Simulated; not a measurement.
# Se_F-Ge_Y (+1) in a 64-atom cell of YF3 (Pnma), part 2 of 3

One charge state (+1) of a complex in YF3 (Pnma), run in a cell of 64 host atoms with 1 F and 1 Y taken out and 1 Se and 1 Ge put in.

Plane-wave PAW DFT, PBEsol; relaxation and single points of a defect supercell at fixed charge in a uniform background.

So far: Set-up; Relaxing the atoms, PBEsol.

**2. Relaxing the atoms, PBEsol (continued)**

Level of this step: plane-wave PAW DFT, PBEsol; relaxation of all atoms of a defect supercell at fixed charge in a uniform background.

Step by step:

```
step  energy less that of the first step (eV)  largest force component (eV/Å)
   1                                   0.0000                         12.5571
   2                                  -3.7235                          2.5882
   3                                  -5.0344                          1.7276
   4                                  -5.6936                          2.0848
   5                                  -5.9144                          0.8453
   6                                  -6.0323                          0.3267
   7                                  -6.1442                          0.4589
   8                                  -6.1182                          1.0994
   9                                  -6.2330                          0.4365
  10                                  -6.3307                          0.3095
  11                                  -6.3150                          1.0413
  12                                  -6.3899                          0.1513
  13                                  -6.3907                          0.4827
  14                                  -6.3999                          0.0220
  15                                  -6.3999                          0.0209
  16                                  -6.4001                          0.0111
```

Relaxation steps 8, 11 were tried and not accepted.

The atoms that moved most (Å, from the sites as typed, ahead of the random displacement, the mean shift of all atoms taken out):

```
atom      dx      dy      dz  length
Ge37  -0.253   0.000   0.598   0.649
Se51   0.419   0.000   0.389   0.572
 F60  -0.307  -0.071  -0.160   0.353
 F43  -0.306   0.071  -0.160   0.353
 F24  -0.076   0.000  -0.286   0.296
 F47   0.147   0.002   0.248   0.289
 F63   0.147  -0.003   0.248   0.288
 F56   0.245   0.000   0.071   0.255
```

The largest force component ends at 0.0111 eV/Å, within the tolerance of 0.02 eV/Å. The energy fell by 6.40 eV, counted from the randomly displaced start.

Neighbours of the ideal centre at the end:

```
atom  distance (Å)
Se51         0.637
Ge37         1.654
 F63         2.359
 F47         2.361
 F41         2.386
 F58         2.389
 F43         2.959
 F60         2.960
 F56         2.963
```

Among the atoms that came to bonding distance: F19–Ge37 1.89 Å (from 2.50).

**3. Single point**

Defect states can disperse in a cell of this size, so the energy is taken again at a 2×2×2 shifted mesh, on the relaxed structure. This run also reports how far each state near the gap is spread, and the spin density at the nuclei.

The sampling is now a 2×2×2 shifted mesh.

qp1_M1.point/input.yaml reads:

```yaml
crystal:
  checkpoint: "../qp1_M1.relax.run"
  host: checkpoint
total_charge: 1
basis:
  ecutwfc: 420
  xc_grid: 2
hamiltonian:
  xc: pbesol
kpoints:
  mp_grid: { grid: [2, 2, 2], shift: [0.5, 0.5, 0.5] }
magnetization:
  spin_polarized: true
  initial_magnetization: 1
  spin_locking: { lock_magnetization: hard }
scf:
  occupations: { method: fermi_dirac, width: 0.01 }
  max_iter: 80
output:
  forces: true
  eigenvalues: true
  charged_corrections:
    epsilon: [2.82, 2.74, 2.68]
    static_epsilon: [10.04, 9.91, 15.72]
    defect_position: [0.402248, 0.347752, 0.66232]
  eigenstates: { localisation: true }
  populations: true
  efg: {}
checkpoint:
  read: "../qp1_M1.relax.run"
  write: "../qp1_M1.point.run"
  compress: false
  write_wavefunctions: false
  write_every: 100000
```

Run with:

```sh
$ dft run input.yaml --threads 4 --pin off --max-ram 6594MiB --backend cpu --events-out ev --progress --plain --runs-dir out
```

Numbers of over 12 decimals in the logs are rounded to 6 here.

Output:

```text
[...]
crystal.checkpoint: the structure is that of <dir>, a `relax` run, at its step 16: its result, under pbesol at a charge of 1 e; 64 atoms read, 0 with a starting moment; crystal.structure_sha256 for this input is
Y: output.efg is read without spin–orbit coupling, which moves field gradients at and beside such atoms by some per cent and up to a factor of two; PAW files take it under magnetization.noncollinear and magnetization.spin_orbit
[...]
Crystal: 64 atoms, lattice volume = 756.720 Å³
Basis set: ecut = 420 eV, 14795 PW (Γ), exchange–correlation on 128×128×120 points (8 copies of the dense FFT grid, shifted against one another)
Bands: 326, of which v1, the nominal top of the filled ones, is band 262 counted from 1 (261 counted from 0)
Symmetry: 1 space group operations
[...]
k-points: 4 of 8 (time reversal used)
[...]
Starting moments: Σ|m| = 1 μB on 64 of 64 sites; this step starts from the density that it was given
[...]
iter 1 solved again at ethr=9.22e-8 eV; its pass at ethr=3.10e-3 eV (dr2=4.82e-4 eV) is discarded
[...]
SCF iter   6: F=-104353.551182 eV  HF=-104353.551182 eV  |F-HF|=1.02e-9  |Δ(HF+E_count)|=   3.19e-8  Δρ=8.37e-7 (↑7.67e-7 ↓8.37e-7)  dr2=1.39e-8  dr2_m=4.14e-10  M=1.000 μB ∫|m|=1.117 μB  ethr=1.91e-11  ⟨swp⟩=4.5  Hψ=6950  notcnv=0
SCF 1 converged in 6 iterations: F = -104353.551182 eV  dr2 = 1.39e-8
[...]
SCF converged after 6 iterations
Stability checked in part: among states of this total moment the steps that led to this state did not find it unstable. No probe was made; neither looks for a lower state of another moment (fixed_total_moment; see scf.lower_state_search)
Magnetization: 1.0000 μB (262.0000 up, 261.0000 down)
Absolute magnetization: 1.0877 μB (∫|ρ↑−ρ↓|, with the PAW one-centre terms)
[...]
Per-site moments (μB) at R_I (Å): [(-0.0014198, 0.918609), (0.000122264, 0.897994), (2.1010333716188334e-5, 0.924571), [... 61 left out ...]
Free energy (F): -104353.551182 eV
[...]
Internal energy: -104353.551182 eV  (E = F + TS)
E sigma→0 (E₀):  -104353.551182 eV
Fermi energy:    8.755465 (↑ 9.390894, ↓ 8.656033) eV
[...]
--- Forces (eV/Å), atoms counted from 1 ---
  atom   1  Y     -0.01473879    -0.00080834     0.00563553
  atom   2  Y      0.00043739     0.00078519     0.00732143
  [... 8 atoms left out ...]
  atom  11  F      0.01339482     0.00190151    -0.00982432
  [... 25 atoms left out ...]
  atom  37  Ge     0.00058955     0.00090685    -0.01385020
  [... 3 atoms left out ...]
  atom  41  F     -0.00786969    -0.01134696     0.00087207
  [... 1 atom left out ...]
  atom  43  F      0.00643430    -0.00229408     0.00787796
  [... 3 atoms left out ...]
  atom  47  F     -0.01095879     0.01656238     0.00457253
  [... 3 atoms left out ...]
  atom  51  Se    -0.00735240    -0.00017321    -0.01304506
  [... 4 atoms left out ...]
  atom  56  F     -0.00585777    -0.00015998     0.00139166
  [... 1 atom left out ...]
  atom  58  F     -0.00852659     0.01114694     0.00041610
  [... 1 atom left out ...]
  atom  60  F      0.00729237     0.00312653     0.00802442
  [... 2 atoms left out ...]
  atom  63  F     -0.00926140    -0.01606592     0.00501356
  [... 1 atom left out ...]
  max |Σ_I F_I| component: 2.16e-5 eV/Å
--- PAW observables at the nuclei: V_zz in 10²¹ V/m², potentials from the cell's mean, atoms counted from 1 ---
  [... 20 lines on atoms farther from the defect left out ...]
  atom  11  F  V_zz =    -5.503076   η = 0.4987   by run symmetry: allowed
            electrostatic potential = -740.068677 V   contact ρ = 3109.089161 e/Å³   contact ρ_s (e/Å³): all electrons +0.039142, valence +0.055359
  [... 50 lines on atoms farther from the defect left out ...]
  atom  37  Ge V_zz =   -10.616176   η = 0.2250   by run symmetry: allowed
[...]
atom  41  F  V_zz =    -3.416458   η = 0.6008   by run symmetry: allowed
[...]
atom  43  F  V_zz =   +15.141648   η = 0.3522   by run symmetry: allowed
[...]
atom  47  F  V_zz =   +10.015799   η = 0.9387   by run symmetry: allowed
[...]
atom  51  Se V_zz =   -57.894800   η = 0.1229   by run symmetry: allowed
[...]
atom  56  F  V_zz =    +5.500268   η = 0.4315   by run symmetry: allowed
[...]
atom  58  F  V_zz =    -3.414845   η = 0.6008   by run symmetry: allowed
[...]
atom  60  F  V_zz =   +15.140150   η = 0.3521   by run symmetry: allowed
[...]
atom  63  F  V_zz =   +10.014503   η = 0.9392   by run symmetry: allowed
[...]
F Makov-Payne    = n/a  (the rows are of the electrons' constant alone; dft place-levels tells what screens the charge)
[...]
--- Band table (eV; the first three rows and the last of 8) ---
[...]
[... further k-points left out ...]
--- Löwdin populations: 64 sites ---
  site symbol       q [e]    m [muB]
     0      Y      9.7061    -0.0010
     1      Y      9.6205     0.0003
  [... 8 atoms left out ...]
    10      F      7.4135     0.0073
  [... 25 atoms left out ...]
    36     Ge     12.5388    -0.0121
  [... 3 atoms left out ...]
    40      F      7.4280     0.0702
  [... 1 atom left out ...]
    42      F      7.3961    -0.0012
  [... 3 atoms left out ...]
    46      F      7.4112     0.0055
  [... 3 atoms left out ...]
    50     Se     15.7911     0.8034
  [... 4 atoms left out ...]
    55      F      7.4497    -0.0000
  [... 1 atom left out ...]
    57      F      7.4280     0.0703
  [... 1 atom left out ...]
    59      F      7.3962    -0.0012
  [... 2 atoms left out ...]
    62      F      7.4111     0.0054
  [... 1 atom left out ...]
  spilling = 0.002763 (of n_electrons = 523.000000)
```

Wall time 2 min (4 threads of Arm Neoverse V2, shared host); peak memory 4.9 GiB.

Under PBEsol at a 2×2×2 shifted mesh the largest force component on this structure is 0.04 eV/Å.

From eigenstates.tsv, first k-point; energies on the run's zero. The participation number counts the atoms that a state is spread over, of 64; bands count from 0.

```
spin  band  energy (eV)  occupation  participation  largest share on  share
down   255        5.669        1.00           18.1               F24   0.11
down   256        5.712        1.00           12.2               F56   0.23
down   257        5.750        1.00           13.2               F22   0.19
down   258        5.776        1.00           15.2               F21   0.15
down   259        6.109        1.00            9.9              Se51   0.24
down   260        8.019        1.00            2.4              Se51   0.64
down   261        9.293        0.00            2.4              Se51   0.64
down   262       10.677        0.00            6.5              Ge37   0.28
down   263       13.642        0.00           14.6                Y5   0.22
down   264       13.681        0.00           24.9               Y38   0.11
down   265       13.726        0.00           21.7               Y34   0.14
  up   256        5.704        1.00           15.1               F56   0.16
  up   257        5.738        1.00           12.3               F56   0.18
  up   258        5.762        1.00           16.8               F21   0.14
  up   259        5.984        1.00           11.1              Se51   0.23
  up   260        7.770        1.00            2.4              Se51   0.64
  up   261        8.216        1.00            2.5              Se51   0.61
  up   262       10.565        0.00            6.4              Ge37   0.29
  up   263       13.627        0.00           13.2                Y5   0.24
  up   264       13.673        0.00           27.2               Y38   0.08
  up   265       13.715        0.00           24.7               Y34   0.11
  up   266       13.790        0.00           18.2               Y33   0.17
```

Under PBEsol at the first k-point of a 2×2×2 shifted mesh, the highest filled state is spin up, spread over 2 of 64 atoms, and the lowest empty one, 1.08 eV above it, is spin down, spread over 2 of 64 atoms.

Valence electrons by atom (Löwdin), nearest atoms first, with the excess over far atoms of the same element, which can also hold differences between inequivalent host sites (the log counts sites from 0):

```
atom  distance from the centre (Å)  electrons  excess
Se51                          0.64     15.791       -
Ge37                          1.65     12.539       -
 F63                          2.36      7.411  -0.007
 F47                          2.36      7.411  -0.007
 F41                          2.39      7.428   0.010
 F58                          2.39      7.428   0.010
 F43                          2.96      7.396  -0.022
 F60                          2.96      7.396  -0.022
```

The largest moments in the atoms' spheres: Se51 0.41, F58 0.07, F41 0.07, F31 0.01, F15 0.01, F11 0.01 μB.

Isotropic hyperfine couplings from the contact spin densities (Fermi contact term with core polarisation, no dipolar part), the largest:

```
atom  isotope  distance from the centre (Å)  contact spin density (e/Å³)  A (MHz)
 F58      19F                          2.39                        0.551    343.4
 F41      19F                          2.39                        0.551    343.3
 F31      19F                          3.48                       0.0566     35.3
 F15      19F                          3.48                       0.0564     35.1
Ge37     73Ge                          1.65                        -1.39     32.3
 F45      19F                          3.33                       0.0476     29.7
 F61      19F                          3.32                       0.0475     29.6
 F47      19F                          2.36                       0.0418     26.1
 F63      19F                          2.36                       0.0418     26.1
 F11      19F                          3.17                       0.0391     24.4
```

(Continued in part 3 of 3.)

[Logs are printed without paths, hosts, clocks, repeated set-up lines and the standing remarks that a program may print on its own settings, such as how far it seeks lower states.]

[Hosts, paths, dates, database ids (printed as entryN), source tags and the programs' standing remarks are cut or masked in the printed files.]

[A defect's name tells the site on which it was built; relaxed atoms can leave that site.]

[For some hosts the program warned that the k-mesh of the response run may be too coarse for force constants and the static dielectric constant; such warnings are not shown here.]
